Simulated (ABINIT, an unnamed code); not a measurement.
# KZnF3 (Pm-3m): G0W0 with ABINIT, start to end, part 2 of 3

Wanted: ground state, empty states, screening and self-energy for KZnF3 (Pm-3m).

ABINIT 10.8.3.22 (patched build); LDA and many-body steps on it, plane waves. Known limits of the many-body steps: not at the basis limit; d shell near the gap, gap tends to lie low; coarse k mesh.

So far. Step 2 (Ground state): The gap is indirect, with the least direct gap 1.70 eV higher.

## 3. Bands along the symmetry lines

Level of this step: DFT, LDA, plane waves, norm-conserving pseudopotentials (ABINIT).

The cheap functional maps the bands first; the places of the edges decide which points the dearer methods must see.

Input file run.abi:

```
acell 3*1.0 Angstrom
rprim 
  4.050000000000 0.000000000000 0.000000000000
  0.000000000000 4.050000000000 0.000000000000
  0.000000000000 0.000000000000 4.050000000000
ntypat 3
znucl 19 30 9
natom 5
typat 1 2 3 3 3
xred 
  0.000000000000 0.000000000000 0.000000000000
  0.500000000000 0.500000000000 0.500000000000
  0.500000000000 0.500000000000 0.000000000000
  0.000000000000 0.500000000000 0.500000000000
  0.500000000000 0.000000000000 0.500000000000
pp_dirpath "pseudos"
pseudos "K.upf, Zn.upf, F.upf"
ecut 36
iscf -2
irdden 1
kptopt 0
nkpt 50
kpt 
  0.00000000 0.00000000 0.00000000
  0.00000000 0.06250000 0.00000000
  0.00000000 0.12500000 0.00000000
  0.00000000 0.18750000 0.00000000
  0.00000000 0.25000000 0.00000000
  0.00000000 0.31250000 0.00000000
  0.00000000 0.37500000 0.00000000
  0.00000000 0.43750000 0.00000000
  0.00000000 0.50000000 0.00000000
  0.06250000 0.50000000 0.00000000
  0.12500000 0.50000000 0.00000000
  0.18750000 0.50000000 0.00000000
  0.25000000 0.50000000 0.00000000
  0.31250000 0.50000000 0.00000000
  0.37500000 0.50000000 0.00000000
  0.43750000 0.50000000 0.00000000
  0.50000000 0.50000000 0.00000000
  0.43750000 0.43750000 0.00000000
  0.37500000 0.37500000 0.00000000
  0.31250000 0.31250000 0.00000000
  0.25000000 0.25000000 0.00000000
  0.18750000 0.18750000 0.00000000
  0.12500000 0.12500000 0.00000000
  0.06250000 0.06250000 0.00000000
  0.00000000 0.00000000 0.00000000
  0.06250000 0.06250000 0.06250000
  0.12500000 0.12500000 0.12500000
  0.18750000 0.18750000 0.18750000
  0.25000000 0.25000000 0.25000000
  0.31250000 0.31250000 0.31250000
  0.37500000 0.37500000 0.37500000
  0.43750000 0.43750000 0.43750000
  0.50000000 0.50000000 0.50000000
  0.43750000 0.50000000 0.43750000
  0.37500000 0.50000000 0.37500000
  0.31250000 0.50000000 0.31250000
  0.25000000 0.50000000 0.25000000
  0.18750000 0.50000000 0.18750000
  0.12500000 0.50000000 0.12500000
  0.06250000 0.50000000 0.06250000
  0.00000000 0.50000000 0.00000000
  0.50000000 0.50000000 0.50000000
  0.50000000 0.50000000 0.43750000
  0.50000000 0.50000000 0.37500000
  0.50000000 0.50000000 0.31250000
  0.50000000 0.50000000 0.25000000
  0.50000000 0.50000000 0.18750000
  0.50000000 0.50000000 0.12500000
  0.50000000 0.50000000 0.06250000
  0.50000000 0.50000000 0.00000000
istwfk *1
nband 32
nbdbuf 2
tolwfr 1e-08
nstep 40
prtwf 0
prtvol 0
indata_prefix "in"
outdata_prefix "out"
tmpdata_prefix "tmp"
```

Launch:

```console
$ abinit run.abi > log
```

Numbers of over 12 decimals in the logs are rounded to 6 here.

The log of the run:

```text
.Version 10.8.3.22 of ABINIT. v10.8.2 released Aug 2026.

 Symmetries : space group Pm -3 m (#221); Bravais cP (primitive cubic)
[... echo of the input left out ...]
== DATASET  1 ==================================================================
-   mpi_nproc: 1, omp_nthreads: -1 (-1 if OMP is not activated)

--- !DatasetInfo
iteration_state: {dtset: 1, }
dimensions: {natom: 5, nkpt: 50, mband: 32, nsppol: 1, nspinor: 1, nspden: 1, mpw: 4680, }
cutoff_energies: {ecut:  36.0, pawecutdg:  -1.0, }
electrons: {nelect:   5.00000000E+01, charge:   0.00000000E+00, occopt:   1.00000000E+00, tsmear:   1.00000000E-02, }

 Real(R)+Recip(G) space primitive vectors, cartesian coordinates (Bohr,Bohr^-1):
 R(1)=  7.6533908  0.0000000  0.0000000  G(1)=  0.1306610  0.0000000  0.0000000
 R(2)=  0.0000000  7.6533908  0.0000000  G(2)=  0.0000000  0.1306610  0.0000000
 R(3)=  0.0000000  0.0000000  7.6533908  G(3)=  0.0000000  0.0000000  0.1306610
 Unit cell volume ucvol=  4.4829270E+02 bohr^3
 Angles (23,13,12)=  9.00000000E+01  9.00000000E+01  9.00000000E+01 degrees

 getcut: wavevector=  0.0000  0.0000  0.0000  ngfft=  45  45  45
         ecut(hartree)=     36.000   => boxcut(ratio)=   2.12854

--- Pseudopotential description ------------------------------------------------
- K Generated using ONCVPSP code by D. R. Hamann
- 19.00000   9.00000  180309                  znucl, zion, pspdat
12 -1012 2 -1 2170                            pspcod,pspxc,lmax,lloc,mmax
     nproj     2     2     2
  pspatm : epsatm=    8.21740868
         --- l  ekb(1:nproj) -->
             0   10.940065    0.829722
             1    4.437415    0.568178
             2   -3.386874   -1.066382
 pspatm: atomic psp has been read  and splines computed

- Zn Generated using ONCVPSP code by D. R. Hamann
- 30.00000  20.00000  180309                  znucl, zion, pspdat
12 -1012 2 -1 1296                            pspcod,pspxc,lmax,lloc,mmax
     nproj     2     2     2
  pspatm : epsatm=   26.73031766
         --- l  ekb(1:nproj) -->
[...]
pspatm: atomic psp has been read  and splines computed

- F Generated using ONCVPSP code by D. R. Hamann
-  9.00000   7.00000  201202                  znucl, zion, pspdat
12 -1012 2 -1 824                             pspcod,pspxc,lmax,lloc,mmax
     nproj     2     2     1
  pspatm : epsatm=    4.94580260
         --- l  ekb(1:nproj) -->
[...]
2   -2.364936
 pspatm: atomic psp has been read  and splines computed

--------------------------------------------------------------------------------

================================================================================
 prteigrs : about to open file out_EIG
 Non-SCF case, kpt    1 (  0.00000  0.00000  0.00000), residuals and eigenvalues=
  2.14E-09  3.57E-09  5.53E-09  7.03E-09  9.67E-09  7.64E-09  1.85E-09  4.55E-09
[...]
Non-SCF case, kpt   49 (  0.50000  0.50000  0.06250), residuals and eigenvalues=
[...]
4.8280E-01  4.8293E-01
 Non-SCF case, kpt   50 (  0.50000  0.50000  0.00000), residuals and eigenvalues=
[...]
-2.2606E-02 -2.2606E-02 -1.7788E-02 -4.7223E-03 -4.7223E-03  9.1371E-03
  5.7907E-02  3.5169E-01  4.2658E-01  4.2658E-01  4.2727E-01  4.7872E-01
  4.7873E-01  4.8613E-01

--- !ResultsGS
iteration_state: {dtset: 1, }
comment   : Summary of ground state results
lattice_vectors:
- [  7.6533908,   0.0000000,   0.0000000, ]
- [  0.0000000,   7.6533908,   0.0000000, ]
- [  0.0000000,   0.0000000,   7.6533908, ]
lattice_lengths: [   7.65339,    7.65339,    7.65339, ]
lattice_angles: [ 90.000,  90.000,  90.000, ] # degrees, (23, 13, 12)
lattice_volume:   4.4829270E+02
convergence: {deltae:  0.000E+00, res2:  0.000E+00, residm:  9.994E-09, diffor:  0.000E+00, }
etotal    :  -3.12792339E+02
entropy   :   0.00000000E+00
fermie    :   5.79883345E-02
cartesian_stress_tensor: null
pressure_GPa: null
xred      :
- [  0.0000E+00,   0.0000E+00,   0.0000E+00,  K]
- [  5.0000E-01,   5.0000E-01,   5.0000E-01, Zn]
- [  5.0000E-01,   5.0000E-01,   0.0000E+00,  F]
- [  0.0000E+00,   5.0000E-01,   5.0000E-01,  F]
- [  5.0000E-01,   0.0000E+00,   5.0000E-01,  F]
cartesian_forces: null
force_length_stats: {min: null, max: null, mean: null, }

 Integrated electronic density in atomic spheres:
 ------------------------------------------------
 Atom  Sphere_radius  Integrated_density
[...]
================================================================================

 ----iterations are completed or convergence reached----

 Mean square residual over all n,k,spin=   53.423E-10; max=  99.936E-10
 reduced coordinates (array xred) for    5 atoms
[...]
0.000000000000      0.500000000000      0.500000000000
       0.500000000000      0.000000000000      0.500000000000

 cartesian coordinates (angstrom) at end:
    1      0.000000     0.000000     0.000000
    2      2.025000     2.025000     2.025000
    3      2.025000     2.025000     0.000000
    4      0.000000     2.025000     2.025000
    5      2.025000     0.000000     2.025000
 length scales=  1.889726125908  1.889726125908  1.889726125908 bohr
              =  1.000000000000  1.000000000000  1.000000000000 angstroms
 prteigrs : about to open file out_EIG
 Eigenvalues (hartree) for nkpt=  50  k points:
 kpt#   1, nband= 32, wtk=  1.00000, kpt=  0.0000  0.0000  0.0000 (reduced coord)
[...]
kpt#   2, nband= 32, wtk=  1.00000, kpt=  0.0000  0.0625  0.0000 (reduced coord)
[...]
kpt#   3, nband= 32, wtk=  1.00000, kpt=  0.0000  0.1250  0.0000 (reduced coord)
[...]
kpt#  49, nband= 32, wtk=  1.00000, kpt=  0.5000  0.5000  0.0625 (reduced coord)
[...]
kpt#  50, nband= 32, wtk=  1.00000, kpt=  0.5000  0.5000  0.0000 (reduced coord)
[...]
-0.07461   -0.03679   -0.02261   -0.02261   -0.01779   -0.00472   -0.00472    0.00914
   0.05791    0.35169    0.42658    0.42658    0.42727    0.47872    0.47873    0.48613

== END DATASET(S) ==============================================================
================================================================================

 -outvars: echo values of variables after computation  --------
            nband          32
             nkpt          50
          spgroup         221
 [... the other variables as echoed above ...]

 Calculation completed.
```

This step gave:

```yaml
gap: 3.736 eV
k_of_the_valence_top: 0.5, 0.5, 0.5
k_of_the_conduction_bottom: 0, 0, 0
least_direct_gap: 5.433 eV
```

The gap is 3.736 eV, as in the run before at this level.

Electronic bands along the path, in eV, zero at the top of the highest filled band:

| point | band 22 | band 23 | band 24 | band 25 | band 26 | band 27 | band 28 | band 29 |
| --- | --- | --- | --- | --- | --- | --- | --- | --- |
| Γ | -1.90 | -1.70 | -1.70 | -1.70 | 3.74 | 8.63 | 8.63 | 9.20 |
| halfway | -1.87 | -1.77 | -1.67 | -1.67 | 4.87 | 8.83 | 9.10 | 9.97 |
| X | -1.88 | -1.63 | -1.60 | -1.60 | 6.52 | 8.18 | 9.61 | 11.07 |
| halfway | -1.79 | -1.66 | -1.51 | -0.64 | 7.09 | 8.79 | 10.10 | 10.63 |
| M | -1.71 | -1.71 | -1.33 | 0.00 | 7.99 | 10.03 | 10.03 | 10.05 |
| halfway | -1.79 | -1.72 | -1.70 | -0.99 | 5.71 | 9.27 | 9.63 | 10.21 |
| Γ | -1.90 | -1.70 | -1.70 | -1.70 | 3.74 | 8.63 | 8.63 | 9.20 |
| halfway | -1.89 | -1.61 | -1.03 | -1.03 | 6.33 | 9.71 | 9.71 | 10.31 |
| R | -1.31 | -1.31 | 0.00 | 0.00 | 8.37 | 8.37 | 8.37 | 10.13 |
| halfway | -1.60 | -1.47 | -1.10 | -0.51 | 7.46 | 8.92 | 9.76 | 10.64 |
| X | -1.88 | -1.63 | -1.60 | -1.60 | 6.52 | 8.18 | 9.61 | 11.07 |
| jump to R | -1.31 | -1.31 | 0.00 | 0.00 | 8.37 | 8.37 | 8.37 | 10.13 |
| halfway | -1.56 | -1.32 | -0.95 | 0.00 | 8.15 | 9.02 | 9.02 | 10.76 |
| M | -1.71 | -1.71 | -1.33 | 0.00 | 7.99 | 10.03 | 10.03 | 10.05 |

## 4. Empty states on the mesh, 2×2×2 mesh, 144 bands

The sums over transitions need many empty states on a uniform mesh; this step solves for them.

Input file run.abi:

```
acell 3*1.0 Angstrom
rprim 
  4.050000000000 0.000000000000 0.000000000000
  0.000000000000 4.050000000000 0.000000000000
  0.000000000000 0.000000000000 4.050000000000
ntypat 3
znucl 19 30 9
natom 5
typat 1 2 3 3 3
xred 
  0.000000000000 0.000000000000 0.000000000000
  0.500000000000 0.500000000000 0.500000000000
  0.500000000000 0.500000000000 0.000000000000
  0.000000000000 0.500000000000 0.500000000000
  0.500000000000 0.000000000000 0.500000000000
pp_dirpath "pseudos"
pseudos "K.upf, Zn.upf, F.upf"
ecut 36
ngkpt 2 2 2
nshiftk 1
shiftk 0 0 0
kptopt 1
chksymbreak 0
iscf -2
irdden 1
istwfk *1
nband 144
nbdbuf 12
tolwfr 1e-09
nstep 60
prtvol 0
indata_prefix "in"
outdata_prefix "out"
tmpdata_prefix "tmp"
```

Launch:

```console
$ abinit run.abi > log
```

The log of the run:

```text
.Version 10.8.3.22 of ABINIT. v10.8.2 released Aug 2026.

 Symmetries : space group Pm -3 m (#221); Bravais cP (primitive cubic)
[... echo of the input left out ...]
== DATASET  1 ==================================================================
-   mpi_nproc: 1, omp_nthreads: -1 (-1 if OMP is not activated)

--- !DatasetInfo
iteration_state: {dtset: 1, }
dimensions: {natom: 5, nkpt: 4, mband: 144, nsppol: 1, nspinor: 1, nspden: 1, mpw: 4680, }
cutoff_energies: {ecut:  36.0, pawecutdg:  -1.0, }
electrons: {nelect:   5.00000000E+01, charge:   0.00000000E+00, occopt:   1.00000000E+00, tsmear:   1.00000000E-02, }

 Real(R)+Recip(G) space primitive vectors, cartesian coordinates (Bohr,Bohr^-1):
 R(1)=  7.6533908  0.0000000  0.0000000  G(1)=  0.1306610  0.0000000  0.0000000
 R(2)=  0.0000000  7.6533908  0.0000000  G(2)=  0.0000000  0.1306610  0.0000000
 R(3)=  0.0000000  0.0000000  7.6533908  G(3)=  0.0000000  0.0000000  0.1306610
 Unit cell volume ucvol=  4.4829270E+02 bohr^3
 Angles (23,13,12)=  9.00000000E+01  9.00000000E+01  9.00000000E+01 degrees

 getcut: wavevector=  0.0000  0.0000  0.0000  ngfft=  45  45  45
         ecut(hartree)=     36.000   => boxcut(ratio)=   2.12854

--- Pseudopotential description ------------------------------------------------
- K Generated using ONCVPSP code by D. R. Hamann
- 19.00000   9.00000  180309                  znucl, zion, pspdat
12 -1012 2 -1 2170                            pspcod,pspxc,lmax,lloc,mmax
     nproj     2     2     2
  pspatm : epsatm=    8.21740868
         --- l  ekb(1:nproj) -->
             0   10.940065    0.829722
             1    4.437415    0.568178
             2   -3.386874   -1.066382
 pspatm: atomic psp has been read  and splines computed

- Zn Generated using ONCVPSP code by D. R. Hamann
- 30.00000  20.00000  180309                  znucl, zion, pspdat
12 -1012 2 -1 1296                            pspcod,pspxc,lmax,lloc,mmax
     nproj     2     2     2
  pspatm : epsatm=   26.73031766
         --- l  ekb(1:nproj) -->
[...]
pspatm: atomic psp has been read  and splines computed

- F Generated using ONCVPSP code by D. R. Hamann
-  9.00000   7.00000  201202                  znucl, zion, pspdat
12 -1012 2 -1 824                             pspcod,pspxc,lmax,lloc,mmax
     nproj     2     2     1
  pspatm : epsatm=    4.94580260
         --- l  ekb(1:nproj) -->
[...]
2   -2.364936
 pspatm: atomic psp has been read  and splines computed

--------------------------------------------------------------------------------

================================================================================
 prteigrs : about to open file out_EIG
 Non-SCF case, kpt    1 (  0.00000  0.00000  0.00000), residuals and eigenvalues=
  3.15E-10  1.07E-10  2.21E-10  6.10E-10  1.83E-10  1.17E-10  4.90E-11  1.14E-10
  9.27E-11  1.06E-10  8.54E-11  1.00E-10  1.35E-10  1.74E-10  9.59E-11  1.38E-10
  8.36E-10  1.35E-10  9.32E-10  8.26E-11  1.83E-10  1.56E-10  1.02E-10  2.29E-10
[...]
-4.4103E+00 -2.7429E+00 -2.7429E+00 -2.7429E+00 -9.1364E-01 -7.1437E-01
 -6.8987E-01 -6.8987E-01 -3.1435E-01 -3.1435E-01 -3.1435E-01 -9.1184E-02
 -9.1184E-02 -9.1184E-02 -7.2252E-02 -7.2252E-02 -7.2252E-02 -5.9117E-02
[...]
2.9284E+00  2.9284E+00  2.9404E+00  2.9404E+00  2.9404E+00  2.9739E+00
  2.9739E+00  2.9739E+00  3.0237E+00  3.0237E+00  3.0238E+00  3.0794E+00
 prteigrs : prtvol=0 or 1, do not print more k-points.

--- !ResultsGS
iteration_state: {dtset: 1, }
comment   : Summary of ground state results
lattice_vectors:
- [  7.6533908,   0.0000000,   0.0000000, ]
- [  0.0000000,   7.6533908,   0.0000000, ]
- [  0.0000000,   0.0000000,   7.6533908, ]
lattice_lengths: [   7.65339,    7.65339,    7.65339, ]
lattice_angles: [ 90.000,  90.000,  90.000, ] # degrees, (23, 13, 12)
lattice_volume:   4.4829270E+02
convergence: {deltae:  0.000E+00, res2:  0.000E+00, residm:  9.998E-10, diffor:  0.000E+00, }
etotal    :  -3.12792339E+02
entropy   :   0.00000000E+00
fermie    :   5.79883345E-02
cartesian_stress_tensor: null
pressure_GPa: null
xred      :
- [  0.0000E+00,   0.0000E+00,   0.0000E+00,  K]
- [  5.0000E-01,   5.0000E-01,   5.0000E-01, Zn]
- [  5.0000E-01,   5.0000E-01,   0.0000E+00,  F]
- [  0.0000E+00,   5.0000E-01,   5.0000E-01,  F]
- [  5.0000E-01,   0.0000E+00,   5.0000E-01,  F]
cartesian_forces: null
force_length_stats: {min: null, max: null, mean: null, }

 Integrated electronic density in atomic spheres:
 ------------------------------------------------
 Atom  Sphere_radius  Integrated_density
[...]
================================================================================

 ----iterations are completed or convergence reached----

 Mean square residual over all n,k,spin=   30.350E-11; max=  99.984E-11
 reduced coordinates (array xred) for    5 atoms
[...]
0.000000000000      0.500000000000      0.500000000000
       0.500000000000      0.000000000000      0.500000000000

 cartesian coordinates (angstrom) at end:
    1      0.000000     0.000000     0.000000
    2      2.025000     2.025000     2.025000
    3      2.025000     2.025000     0.000000
    4      0.000000     2.025000     2.025000
    5      2.025000     0.000000     2.025000
 length scales=  1.889726125908  1.889726125908  1.889726125908 bohr
              =  1.000000000000  1.000000000000  1.000000000000 angstroms
 prteigrs : about to open file out_EIG
 Eigenvalues (hartree) for nkpt=   4  k points:
 kpt#   1, nband=144, wtk=  0.12500, kpt=  0.0000  0.0000  0.0000 (reduced coord)
[...]
2.90376    2.90376    2.90376    2.92064    2.92845    2.92845    2.94036    2.94036
   2.94036    2.97393    2.97393    2.97393    3.02374    3.02374    3.02378    3.07942
 prteigrs : prtvol=0 or 1, do not print more k-points.

== END DATASET(S) ==============================================================
================================================================================

 -outvars: echo values of variables after computation  --------
            nband         144
             nkpt           4
          spgroup         221
 [... the other variables as echoed above ...]

 Calculation completed.
```

This step gave:

```yaml
gap: 3.736 eV
k_of_the_valence_top: 0.5, 0.5, 0.5
k_of_the_conduction_bottom: 0, 0, 0
least_direct_gap: 5.433 eV
k_points_computed: 4
lowest_point_of_the_top_converged_band_above_the_valence_top: 73.1358 eV
```

On this mesh the gap is 3.736 eV.

## 5. Screening, 2×2×2 mesh, 132 bands, screening to 176.9 eV

The RPA dielectric matrix is built and inverted for each q.

This step: RPA screening on LDA, plane waves, norm-conserving pseudopotentials.

Changes to run.abi since step 4:

```diff
@@ -23,10 +23,11 @@
 chksymbreak 0
-iscf -2
-irdden 1
 istwfk *1
-nband 144
-nbdbuf 12
-tolwfr 1e-09
-nstep 60
-prtvol 0
+occopt 1
+irdwfk 1
+optdriver 3
+nband 132
+ecuteps 6.5
+inclvkb 2
+awtr 1
+symchi 1
 indata_prefix "in"
```

Launch:

```console
$ abinit run.abi > log
```

The log of the run:

```text
.Version 10.8.3.22 of ABINIT. v10.8.2 released Aug 2026.

 Symmetries : space group Pm -3 m (#221); Bravais cP (primitive cubic)
[... echo of the input left out ...]
== DATASET  1 ==================================================================
-   mpi_nproc: 1, omp_nthreads: -1 (-1 if OMP is not activated)

--- !DatasetInfo
iteration_state: {dtset: 1, }
dimensions: {natom: 5, nkpt: 4, mband: 132, nsppol: 1, nspinor: 1, nspden: 1, mpw: 4680, }
cutoff_energies: {ecut:  36.0, pawecutdg:  -1.0, }
electrons: {nelect:   5.00000000E+01, charge:   0.00000000E+00, occopt:   1.00000000E+00, tsmear:   1.00000000E-02, }

 SCREENING: Calculation of the susceptibility and dielectric matrices

 Based on a program developped by R.W. Godby, V. Olevano, G. Onida, and L. Reining.
 Incorporated in ABINIT by V. Olevano, G.-M. Rignanese, and M. Torrent.
.Using double precision arithmetic ; gwpc =  8

[... cell and pseudopotentials left out ...]
--------------------------------------------------------------------------------

 ==== K-mesh for the wavefunctions ====
 Number of points in the irreducible wedge :     4
[... list of points left out ...]
 Together with 48 symmetry operations and time-reversal symmetry
 yields     8 points in the full Brillouin Zone.

 ==== Q-mesh for the screening function ====
 Number of points in the irreducible wedge :     4
[... list of points left out ...]
 Together with 48 symmetry operations and time-reversal symmetry
 yields     8 points in the full Brillouin Zone.

 setmesh: FFT mesh size selected  =    30x   30x   30
          total number of points  =        27000

 vcoul_init : cutoff-mode = AUXILIARY_FUNCTION
 q-points for optical limit:   1
     1)      0.000010    0.000020    0.000030

- screening: taking advantage of time-reversal symmetry
- Maximum band index for partially occupied states nbvw = 25
- Remaining bands to be divided among processors   nbcw = 107
- Number of bands treated by each node ~107

 Number of electrons calculated from density =   50.0000; Expected =   50.0000
 average of density, n =  0.111534
 r_s =    1.2887
 omega_plasma =   32.2151 [eV]

 calculating chi0 at frequencies [eV] :
  1    0.000000E+00    0.000000E+00
  2    0.000000E+00    3.221512E+01

--------------------------------------------------------------------------------
  q-point number  1        q = ( 0.000000, 0.000000, 0.000000) [r.l.u.]
--------------------------------------------------------------------------------
[... chi0 elements left out ...]
 For q-point:  0.000010 0.000020 0.000030
  dielectric constant =   2.4267
  dielectric constant without local fields =   2.5827

  Average fulfillment of the sum rule on Im[epsilon] for q-point    1 :     44.72  [%]
[... wings left out ...]
  q-point number  2        q = ( 0.500000, 0.000000, 0.000000) [r.l.u.]
--------------------------------------------------------------------------------
[... chi0 elements left out ...]
  Average fulfillment of the sum rule on Im[epsilon] for q-point    2 :     50.37  [%]

 [... 2 further q-points ...]
```

This step gave:

| Item | Value |
| --- | --- |
| ε∞ with local fields, on this mesh, along the program's q direction | 2.427 |
| the same without local fields | 2.583 |
| plasma frequency | 32.22 eV |
| plane waves in the screening matrix | 365 |

Local fields lower ε∞ by 6 %. On a Γ-centred mesh this coarse the value itself is usually too large, while a short band sum pulls it down.

(Continued in part 3 of 3.)

[Paths, hosts, dates, memory and timing lines, banners, echoed tables and standing remarks are left out of the program output.]

[Logs are printed without paths, hosts, clocks, repeated set-up lines and the standing remarks that a program may print on its own settings, such as how far it seeks lower states.]

[Runs of the session that timed out or met a known fault of the program may be left out.]

[Hosts, paths, dates, database ids (printed as entryN), source tags and the programs' standing remarks are cut or masked in the printed files.]

[G0W0 gaps are taken among the corrected bands and points alone; a level outside them can change the order at an edge.]

[Where the unnamed code stands beside ABINIT at settings called matched, ABINIT's density can come from a denser mesh and the files from another edition; pairs whose starting gaps differed by over 0.03 eV were left out, so agreement reads better than it is.]
